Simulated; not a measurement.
**V_Al-H4 in AlP (F-43m), charge 0**

Wanted: the geometry of V_Al-H4 at charge 0 in AlP (F-43m), and the states that it brings. We take a cell of 64 host atoms with 1 Al taken out and 4 H put in.

Calculated with an electronic-structure code; plane-wave PAW DFT, PBE; relaxation and single points of a defect supercell.

### Step 1. Starting point

The cell holds 67 atoms: 31 Al, 32 P and 4 H. Cell: a = 11.014 Å, b = 11.014 Å, c = 11.014 Å, α = 90.0°, β = 90.0°, γ = 90.0°. It derives from AlP (space group F-43m). Nearest the centre at fractional (0.500, 0.500, 0.500): H64 at 0.94 Å, H67 at 0.94 Å, H66 at 0.94 Å, H65 at 0.94 Å, P53 at 2.38 Å, P8 at 2.38 Å, P46 at 2.38 Å, P31 at 2.38 Å.

The host's dielectric constants go in as inputs: 8.12 for the electrons alone, 10.38 with the ions, from a response run on this crystal (DFPT, PBE) at that run's own cell.

The cell's shortest repeat is 11.0 Å.

Spin is on, and the cell's moment is fixed at 1 μB.

### Step 2. Geometry, PBE

Each atom starts 0.05 Å or so off its site in a random direction: a symmetric start keeps its symmetry, and would miss off-centre moves and Jahn–Teller distortions. Forces are taken at the zone centre alone. The electron count is odd, so at least one spin is unpaired; this run locks the moment at 1 μB.

Contents of q0_M1.relax_smeared/input.yaml:

```yaml
crystal:
  lattice:
    - [11.01411828, 0.0, 0.0]
    - [0.0, 0.0, -11.01411828]
    - [0.0, 11.01411828, 0.0]
  atoms:
    - { symbol: Al, position: [0.0, 0.0, 0.0] }
    - { symbol: Al, position: [0.0, 0.25, 0.25] }
    - { symbol: Al, position: [0.25, 0.0, 0.25] }
    - { symbol: Al, position: [0.25, 0.25, 0.0] }
    - { symbol: P, position: [0.125, 0.125, 0.375] }
    - { symbol: P, position: [0.125, 0.375, 0.125] }
    - { symbol: P, position: [0.375, 0.125, 0.125] }
    - { symbol: P, position: [0.375, 0.375, 0.375] }
    - { symbol: Al, position: [0.0, 0.0, 0.5] }
    - { symbol: Al, position: [0.0, 0.25, 0.75] }
    - { symbol: Al, position: [0.25, 0.0, 0.75] }
    - { symbol: Al, position: [0.25, 0.25, 0.5] }
    - { symbol: P, position: [0.125, 0.125, 0.875] }
    - { symbol: P, position: [0.125, 0.375, 0.625] }
    - { symbol: P, position: [0.375, 0.125, 0.625] }
    - { symbol: P, position: [0.375, 0.375, 0.875] }
    - { symbol: Al, position: [0.0, 0.5, 0.0] }
    - { symbol: Al, position: [0.0, 0.75, 0.25] }
    - { symbol: Al, position: [0.25, 0.5, 0.25] }
    - { symbol: Al, position: [0.25, 0.75, 0.0] }
    - { symbol: P, position: [0.125, 0.625, 0.375] }
    - { symbol: P, position: [0.125, 0.875, 0.125] }
    - { symbol: P, position: [0.375, 0.625, 0.125] }
    - { symbol: P, position: [0.375, 0.875, 0.375] }
    - { symbol: Al, position: [0.0, 0.5, 0.5] }
    - { symbol: Al, position: [0.0, 0.75, 0.75] }
    - { symbol: Al, position: [0.25, 0.5, 0.75] }
    - { symbol: Al, position: [0.25, 0.75, 0.5] }
    - { symbol: P, position: [0.125, 0.625, 0.875] }
    - { symbol: P, position: [0.125, 0.875, 0.625] }
    - { symbol: P, position: [0.375, 0.625, 0.625] }
    - { symbol: P, position: [0.375, 0.875, 0.875] }
    - { symbol: Al, position: [0.5, 0.0, 0.0] }
    - { symbol: Al, position: [0.5, 0.25, 0.25] }
    - { symbol: Al, position: [0.75, 0.0, 0.25] }
    - { symbol: Al, position: [0.75, 0.25, 0.0] }
    - { symbol: P, position: [0.625, 0.125, 0.375] }
    - { symbol: P, position: [0.625, 0.375, 0.125] }
    - { symbol: P, position: [0.875, 0.125, 0.125] }
    - { symbol: P, position: [0.875, 0.375, 0.375] }
    - { symbol: Al, position: [0.5, 0.0, 0.5] }
    - { symbol: Al, position: [0.5, 0.25, 0.75] }
    - { symbol: Al, position: [0.75, 0.0, 0.75] }
    - { symbol: Al, position: [0.75, 0.25, 0.5] }
    - { symbol: P, position: [0.625, 0.125, 0.875] }
    - { symbol: P, position: [0.625, 0.375, 0.625] }
    - { symbol: P, position: [0.875, 0.125, 0.625] }
    - { symbol: P, position: [0.875, 0.375, 0.875] }
    - { symbol: Al, position: [0.5, 0.5, 0.0] }
    - { symbol: Al, position: [0.5, 0.75, 0.25] }
    - { symbol: Al, position: [0.75, 0.5, 0.25] }
    - { symbol: Al, position: [0.75, 0.75, 0.0] }
    - { symbol: P, position: [0.625, 0.625, 0.375] }
    - { symbol: P, position: [0.625, 0.875, 0.125] }
    - { symbol: P, position: [0.875, 0.625, 0.125] }
    - { symbol: P, position: [0.875, 0.875, 0.375] }
    - { symbol: Al, position: [0.5, 0.75, 0.75] }
    - { symbol: Al, position: [0.75, 0.5, 0.75] }
    - { symbol: Al, position: [0.75, 0.75, 0.5] }
    - { symbol: P, position: [0.625, 0.625, 0.875] }
    - { symbol: P, position: [0.625, 0.875, 0.625] }
    - { symbol: P, position: [0.875, 0.625, 0.625] }
    - { symbol: P, position: [0.875, 0.875, 0.875] }
    - { symbol: H, position: [0.450467, 0.450467, 0.450467] }
    - { symbol: H, position: [0.450467, 0.549533, 0.549533] }
    - { symbol: H, position: [0.549533, 0.450467, 0.549533] }
    - { symbol: H, position: [0.549533, 0.549533, 0.450467] }
  host:
    repeats: [2, 2, 2]
    atoms:
      - { symbol: Al, position: [0.0, 0.0, 0.0] }
      - { symbol: Al, position: [0.0, 0.5, 0.5] }
      # ... 6 more atoms of the perfect host
basis:
  ecutwfc: 420
  xc_grid: 2
hamiltonian:
  xc: pbe
kpoints:
  mp_grid: { grid: [1, 1, 1] }
magnetization:
  spin_polarized: true
  initial_magnetization: 1
  spin_locking: { lock_magnetization: hard }
scf:
  occupations: { method: fermi_dirac, width: 0.01 }
  max_iter: 60
output:
  forces: true
  charged_corrections:
    epsilon: 8.12
    static_epsilon: 10.38
    defect_position: [0.5, 0.5, 0.5]
relax:
  f_tol: 0.01
  max_steps: 80
  random_displacement: { amplitude: 0.05, seed: 6403 }
checkpoint:
  write: "../q0_M1.relax_smeared.run"
  compress: false
  write_wavefunctions: true
  write_every: 100000
```

Launch:

```sh
$ dft run input.yaml --threads 4 --pin off --max-ram 9420MiB --backend cpu --events-out ev --progress --plain --runs-dir out
```

Numbers of over 12 decimals in the logs are rounded to 6 here.

What it wrote:

```text
[... repeated set-up lines and file paths are left out, and long positions are rounded to six places ...]
Engine: dft, aarch64-unknown-linux-gnu
Pseudopotentials: kind: paw
Pseudopotential: Al, paw, valence charge 3, recommended cutoff 420 eV (normal), Al.paw
Pseudopotential: P, paw, valence charge 5, recommended cutoff 420 eV (normal), P.paw
Pseudopotential: H, paw, valence charge 1, recommended cutoff 420 eV (normal), H.paw
Functional definition: PBE
  parameter kappa = 0.804
  parameter beta = 0.066725
  exchange = pbe_x(kappa = kappa, mu = beta*pi^2/3)
  correlation = pbe_c(beta = beta)
Crystal: 67 atoms, lattice volume = 1336.132 Å³
Basis set: ecut = 420 eV, 26001 PW (Γ), exchange–correlation on 150×150×150 points (8 copies of the dense FFT grid, shifted against one another)
Bands: 196, of which v1, the nominal top of the filled ones, is band 129 counted from 1 (128 counted from 0)
Symmetry: 1 space group operations
k-points: 1
Non-local potential: Al, projectors of the file, l = 0: 2, l = 1: 2, l = 2: 1
Non-local potential: P, projectors of the file, l = 0: 2, l = 1: 2, l = 2: 2
Non-local potential: H, projectors of the file, l = 0: 2, l = 1: 1
PAW form: soft (Blöchl's): semilocal exchange-correlation on the pseudo side does not see the compensation charge
PAW one-centre angular grid: Al, 110 points (default); XC on 64 Gauss nodes
PAW one-centre angular grid: P, 110 points (default); XC on 64 Gauss nodes
PAW one-centre angular grid: H, 110 points (default); XC on 64 Gauss nodes
Initial density: superposition of atomic densities (chi_scale 0.1, normalization cell)
Starting moments: Σ|m| = 1 μB on 67 of 67 sites
Initial wavefunctions: pseudopotential atomic-orbital guess
Functional: x = pbe(κ = 0.804, μ = 0.219515), c = pbe(β = 0.066725)
SCF iter   1: F=—  HF=-40952.995459 eV  |F-HF|=—  |Δ(HF+E_count)|=         —  Δρ=2.46e-2 (↑2.43e-2 ↓2.46e-2)  dr2=4.38e1  dr2_m=1.72e-2  M=1.000 μB ∫|m|=1.002 μB  β_m=0.30  ethr=3.10e-3  ⟨swp⟩=8.0  Hψ=1982  notcnv=0  defer=75
preconditioner: auto → Resta (q_TF=auto, 2.073 Å⁻¹)  ε∞=4.3  [insulator: Δε(μ)=0.176 eV  Ē_g=8.926 eV  σ=0.010 eV  W_gap=1.00  n_scr=202 (ndim 8)  ℏωp=16.3 eV  f_vac=0.000  D(μ)=0.03/eV (n_scr^D=0)  ε∞_Penn≈4.3]
spin=Collinear: Resta preconditioning applied to the charge; magnetization (m = ρ↑ − ρ↓) channel mixes plain (no charge-response kernel on spin).
SCF iter   2: F=—  HF=-40946.077836 eV  |F-HF|=—  |Δ(HF+E_count)|=    6.92e0  Δρ=1.74e-2 (↑1.72e-2 ↓1.74e-2)  dr2=2.02e1  dr2_m=7.40e-3  M=1.000 μB ∫|m|=1.010 μB  β_m=0.61  ethr=3.10e-3  ⟨swp⟩=3.0  Hψ=718  notcnv=0  defer=122
SCF iter   3: F=—  HF=-40941.020930 eV  |F-HF|=—  |Δ(HF+E_count)|=    5.06e0  Δρ=3.09e-3 (↑3.09e-3 ↓2.79e-3)  dr2=5.99e-1  dr2_m=7.50e-3  M=1.000 μB ∫|m|=1.060 μB  β_m=0.76  ethr=3.10e-3  ⟨swp⟩=3.0  Hψ=548  notcnv=0  defer=122
SCF iter   4: F=—  HF=-40941.130435 eV  |F-HF|=—  |Δ(HF+E_count)|=   1.10e-1  Δρ=2.16e-3 (↑2.16e-3 ↓7.60e-4)  dr2=4.57e-1  dr2_m=1.05e-2  M=1.000 μB ∫|m|=1.124 μB  β_m=0.61  ethr=2.33e-4  ⟨swp⟩=3.5  Hψ=645  notcnv=0  defer=122
SCF iter   5: F=—  HF=-40941.094322 eV  |F-HF|=—  |Δ(HF+E_count)|=   3.61e-2  Δρ=9.74e-4 (↑9.74e-4 ↓4.32e-4)  dr2=6.29e-2  dr2_m=2.03e-3  M=1.000 μB ∫|m|=1.116 μB  β_m=0.81  ethr=1.78e-4  ⟨swp⟩=2.5  Hψ=452  notcnv=0  defer=122
SCF iter   6: F=—  HF=-40941.107525 eV  |F-HF|=—  |Δ(HF+E_count)|=   1.32e-2  Δρ=1.86e-4 (↑1.86e-4 ↓1.75e-4)  dr2=2.33e-3  dr2_m=1.22e-5  M=1.000 μB ∫|m|=1.116 μB  β_m=0.90  ethr=2.45e-5  ⟨swp⟩=3.5  Hψ=618  notcnv=0  defer=122
SCF iter   7: F=—  HF=-40941.110046 eV  |F-HF|=—  |Δ(HF+E_count)|=   2.52e-3  Δρ=4.03e-5 (↑4.03e-5 ↓4.01e-5)  dr2=2.23e-4  dr2_m=1.81e-6  M=1.000 μB ∫|m|=1.123 μB  β_m=0.90  ethr=9.06e-7  ⟨swp⟩=2.5  Hψ=599  notcnv=0  defer=122
SCF iter   8: F=—  HF=-40941.110103 eV  |F-HF|=—  |Δ(HF+E_count)|=   5.76e-5  Δρ=1.63e-5 (↑1.63e-5 ↓1.27e-5)  dr2=3.34e-5  dr2_m=3.36e-7  M=1.000 μB ∫|m|=1.123 μB  β_m=0.90  ethr=8.68e-8  ⟨swp⟩=2.0  Hψ=465  notcnv=0  defer=122
SCF iter   9: F=—  HF=-40941.110110 eV  |F-HF|=—  |Δ(HF+E_count)|=   6.40e-6  Δρ=6.70e-6 (↑6.70e-6 ↓3.52e-6)  dr2=4.26e-6  dr2_m=8.85e-8  M=1.000 μB ∫|m|=1.123 μB  β_m=0.95  ethr=1.30e-8  ⟨swp⟩=2.0  Hψ=443  notcnv=0  defer=122
SCF iter  10: F=—  HF=-40941.110111 eV  |F-HF|=—  |Δ(HF+E_count)|=   1.18e-6  Δρ=2.43e-6 (↑2.43e-6 ↓1.35e-6)  dr2=6.22e-7  dr2_m=1.04e-8  M=1.000 μB ∫|m|=1.122 μB  β_m=0.96  ethr=9.73e-10  ⟨swp⟩=4.0  Hψ=1058  notcnv=0
SCF iter  11: F=-40941.110111 eV  HF=-40941.110111 eV  |F-HF|=3.50e-8  |Δ(HF+E_count)|=   1.07e-7  Δρ=9.29e-7 (↑9.29e-7 ↓3.75e-7)  dr2=7.92e-8  dr2_m=1.97e-9  M=1.000 μB ∫|m|=1.122 μB  ethr=2.42e-10  ⟨swp⟩=3.5  Hψ=827  notcnv=0
SCF 1 converged in 11 iterations: F = -40941.110111 eV  dr2 = 7.92e-8
  greatest PAW one-centre occupation: 0.784 electrons in one spin orbital (limit 2), on the P atom at site 52 (counted from 0), in its partial waves of l = 0
relax step   1: F+E_penalty+E_count = -40941.11011110 eV  Δ(F+E_penalty+E_count) = +0.000e0 eV  max|allowed force component| = 1.417e0 eV/Å  Δτ_max = 0.0000 Å  (11 SCF iters, dr2 threshold 2.50e-6 eV, accepted)
[... the SCF cycles and remarks between the steps are left out from here to the last step ...]
relax step   2: F+E_penalty+E_count = -40942.50935449 eV  Δ(F+E_penalty+E_count) = -1.399e0 eV  max|allowed force component| = 6.632e-1 eV/Å  Δτ_max = 0.1948 Å  (7 SCF iters, dr2 threshold 1.00e-4 eV, accepted)
relax step   3: F+E_penalty+E_count = -40942.77490789 eV  Δ(F+E_penalty+E_count) = -2.656e-1 eV  max|allowed force component| = 2.872e-1 eV/Å  Δτ_max = 0.1790 Å  (6 SCF iters, dr2 threshold 2.75e-5 eV, accepted)
relax step   4: F+E_penalty+E_count = -40942.79657651 eV  Δ(F+E_penalty+E_count) = -2.167e-2 eV  max|allowed force component| = 2.237e-1 eV/Å  Δτ_max = 0.0593 Å  (5 SCF iters, dr2 threshold 1.55e-5 eV, accepted)
relax step   5: F+E_penalty+E_count = -40942.83262938 eV  Δ(F+E_penalty+E_count) = -3.605e-2 eV  max|allowed force component| = 2.454e-2 eV/Å  Δτ_max = 0.0232 Å  (5 SCF iters, dr2 threshold 9.38e-6 eV, accepted)
SCF iter   1: F=—  HF=-40942.833572 eV  |F-HF|=—  |Δ(HF+E_count)|=         —  Δρ=4.22e-5 (↑4.12e-5 ↓4.22e-5)  dr2=8.61e-5  dr2_m=2.55e-8  M=1.000 μB ∫|m|=1.176 μB  β_m=0.30  ethr=2.88e-7  ⟨swp⟩=4.5  Hψ=911  notcnv=0  defer=122
SCF iter   2: F=—  HF=-40942.832919 eV  |F-HF|=—  |Δ(HF+E_count)|=   6.53e-4  Δρ=3.02e-5 (↑2.95e-5 ↓3.02e-5)  dr2=4.04e-5  dr2_m=1.52e-8  M=1.000 μB ∫|m|=1.176 μB  β_m=0.64  ethr=3.35e-8  ⟨swp⟩=2.0  Hψ=472  notcnv=0  defer=122
SCF iter   3: F=—  HF=-40942.832913 eV  |F-HF|=—  |Δ(HF+E_count)|=   6.19e-6  Δρ=3.74e-6 (↑3.65e-6 ↓3.74e-6)  dr2=9.54e-7  dr2_m=1.29e-9  M=1.000 μB ∫|m|=1.176 μB  β_m=0.79  ethr=1.57e-8  ⟨swp⟩=2.0  Hψ=527  notcnv=0  defer=122
SCF iter   4: F=—  HF=-40942.832913 eV  |F-HF|=—  |Δ(HF+E_count)|=   1.69e-7  Δρ=9.71e-7 (↑9.52e-7 ↓9.71e-7)  dr2=1.12e-7  dr2_m=8.95e-11  M=1.000 μB ∫|m|=1.176 μB  β_m=0.86  ethr=3.71e-10  ⟨swp⟩=2.5  Hψ=470  notcnv=0  defer=122
SCF iter   5: F=-40942.832913 eV  HF=-40942.832913 eV  |F-HF|=1.24e-9  |Δ(HF+E_count)|=   2.51e-8  Δρ=3.55e-7 (↑3.55e-7 ↓3.48e-7)  dr2=1.39e-8  dr2_m=1.18e-11  M=1.000 μB ∫|m|=1.176 μB  ethr=3.89e-11  ⟨swp⟩=4.0  Hψ=1057  notcnv=0
SCF 6 converged in 5 iterations: F = -40942.832913 eV  dr2 = 1.39e-8
relax step   6: F+E_penalty+E_count = -40942.83291271 eV  Δ(F+E_penalty+E_count) = -2.833e-4 eV  max|allowed force component| = 6.526e-3 eV/Å  Δτ_max = 0.0023 Å  (5 SCF iters, accepted)
NSCF: frozen V_eff on 1 k-points
the band table was solved once a step of the walk had ended and its energy, with any forces and stress, was formed, with the checks that follow a solve (2416 applications of the Hamiltonian). They found nothing against the state; [...]
SCF converged after 5 iterations
Magnetization: 1.0000 μB (129.0000 up, 128.0000 down)
Absolute magnetization: 1.1815 μB (∫|ρ↑−ρ↓|, with the PAW one-centre terms)
Spin contamination: 0.0021 ħ² per cell (⟨S²⟩ above its minimum at these occupations)
Per-site moments (μB) at R_I (Å): [(0.00345172, 0.981422), (0.00353303, 0.978805), (0.00352265, 0.978895), [... 64 left out ...]
Free energy (F): -40942.832913 eV
Harris-Foulkes:  -40942.832913 eV  (|F-HF|=1.24e-9)
Internal energy: -40942.832801 eV  (E = F + TS)
E sigma→0 (E₀):  -40942.832857 eV
Entropy (-TS):   -0.000111 eV (-0.002 meV/atom)
Fermi energy:    6.330009 (↑ 6.330595, ↓ 5.558877) eV
--- Per-component energies (eV) ---
  E_band       = 76.392142
  E_kinetic    = 3032.915352
  E_local      = -2817.813646  (includes V_loc(G=0)·N_el)
  E_nonlocal   = 1417.832247
  E_hartree    = 850.110867
  E_xc         = -3242.581605
  E_vxc        = -2895.600721  (∫ρ·V_xc dr)
  E_paw        = -32714.361151  (= ΣΔE_a)
  E_vpaw       = -361.158123  (= ΣTr[D̂ρ^β])
  E_aug_tail   = -0.004858  (compensation charges beyond the density's cutoff)
  E_ewald      = -7468.930007
  E_smearing   = -0.000111  (= −TS)
  E_closure    = -0.000000  (closes the sum)
  Σ components = -40942.832913   (vs F -40942.832913, Δ=0.00e0)
--- Forces (eV/Å), atoms counted from 1 ---
  atom   1  Al    -0.00174686    -0.00245848    -0.00081286
  atom   2  Al     0.00073336     0.00076824    -0.00044556
  [... 5 atoms left out ...]
  atom   8  P     -0.00652571    -0.00618449     0.00575845
  [... 22 atoms left out ...]
  atom  31  P     -0.00483899     0.00463737    -0.00539047
  [... 10 atoms left out ...]
  atom  42  Al     0.00490586     0.00001205     0.00131458
  [... 1 atom left out ...]
  atom  44  Al     0.00104569     0.00247467    -0.00054951
  [... 1 atom left out ...]
  atom  46  P      0.00443975     0.00421059     0.00377219
  [... 6 atoms left out ...]
  atom  53  P      0.00630548    -0.00570096    -0.00558907
  [... 10 atoms left out ...]
  atom  64  H      0.00580163     0.00548430    -0.00486259
  atom  65  H      0.00357523    -0.00500638     0.00560694
  atom  66  H     -0.00493124    -0.00460962    -0.00372625
  atom  67  H     -0.00559289     0.00504226     0.00478373
  max |Σ_I F_I| component: 1.09e-5 eV/Å
--- Band table (eV) ---
  k-point 0 ↑: bands = ["-6.7687", "-6.0746", "-6.0322", "-6.0320", [... 188 left out ...] "10.6618", "10.6808", "10.6844", "10.7557"]
  k-point 0 ↓: bands = ["-6.7578", "-6.0653", "-6.0239", "-6.0236", [... 188 left out ...] "10.7015", "10.7019", "10.7223", "10.7727"]
--- Relaxed structure (6 steps of the walk, 6 accepted, 0 SCFs on fresh bases) ---
  F+E_penalty+E_count = -40942.83291271 eV   max|allowed force component| = 6.526e-3 eV/Å
  atoms:
    - { symbol: Al, position: [-0.000515, -0.000288, 0.000759] }
    - { symbol: Al, position: [-0.001177, 0.250710, 0.249004] }
    [... 5 atoms left out ...]
    - { symbol: P, position: [0.361707, 0.362016, 0.362559] }
    [... 22 atoms left out ...]
    - { symbol: P, position: [0.361749, 0.637879, 0.638308] }
    [... 10 atoms left out ...]
    - { symbol: Al, position: [0.496502, 0.245831, 0.754531] }
    [... 1 atom left out ...]
    - { symbol: Al, position: [0.754978, 0.245845, 0.498237] }
    [... 1 atom left out ...]
    - { symbol: P, position: [0.637532, 0.361930, 0.638369] }
    [... 6 atoms left out ...]
    - { symbol: P, position: [0.639519, 0.639845, 0.360311] }
    [... 10 atoms left out ...]
    - { symbol: H, position: [0.435750, 0.436253, 0.436761] }
    - { symbol: H, position: [0.436185, 0.563951, 0.564179] }
    - { symbol: H, position: [0.563512, 0.436252, 0.564211] }
    - { symbol: H, position: [0.565397, 0.565469, 0.434501] }
```

The job ended after 57 s (4 threads of Arm Neoverse V2, shared host; peak memory 1.7 GiB).

Step by step:

| step | energy less that of the first step (eV) | largest force component (eV/Å) |
| --- | --- | --- |
| 1 | 0.0000 | 1.4173 |
| 2 | -1.3992 | 0.6632 |
| 3 | -1.6648 | 0.2872 |
| 4 | -1.6865 | 0.2237 |
| 5 | -1.7225 | 0.0245 |
| 6 | -1.7228 | 0.0065 |

The atoms that moved most (Å, from the sites as typed, ahead of the random displacement, the mean shift of all atoms taken out):

| atom | dx | dy | dz | length |
| --- | --- | --- | --- | --- |
| H67 | 0.175 | -0.176 | -0.172 | 0.302 |
| P53 | 0.160 | -0.162 | -0.160 | 0.279 |
| H66 | 0.154 | 0.161 | 0.160 | 0.274 |
| H64 | -0.162 | -0.152 | 0.160 | 0.273 |
| H65 | -0.157 | 0.161 | -0.156 | 0.273 |
| P46 | 0.138 | 0.147 | 0.147 | 0.249 |
| P31 | -0.146 | 0.146 | -0.139 | 0.249 |
| P8 | -0.146 | -0.138 | 0.146 | 0.249 |

The largest force component ends at 0.0065 eV/Å, within the tolerance of 0.01 eV/Å. The energy fell by 1.72 eV, counted from the randomly displaced start.

The atoms nearest to the centre after the run:

| atom | distance (Å) |
| --- | --- |
| H64 | 1.216 |
| H66 | 1.218 |
| H65 | 1.221 |
| H67 | 1.249 |
| P8 | 2.631 |
| P46 | 2.632 |
| P31 | 2.635 |
| P53 | 2.665 |

Neighbours of the added atoms: H64: P8 1.41, H65 1.99, H66 1.99 Å; H65: P31 1.41, H66 1.99, H64 1.99 Å; H66: P46 1.41, H65 1.99, H64 1.99 Å; H67: P53 1.42, H64 2.02, H65 2.02 Å.

[end of part 1 of 3]

[Logs are printed without paths, hosts, clocks, repeated set-up lines and the standing remarks that a program may print on its own settings, such as how far it seeks lower states.]

[Hosts, paths, dates, database ids (printed as entryN), source tags and the programs' standing remarks are cut or masked in the printed files.]

[A defect's name tells the site on which it was built; relaxed atoms can leave that site.]

[For some hosts the program warned that the k-mesh of the response run may be too coarse for force constants and the static dielectric constant; such warnings are not shown here.]
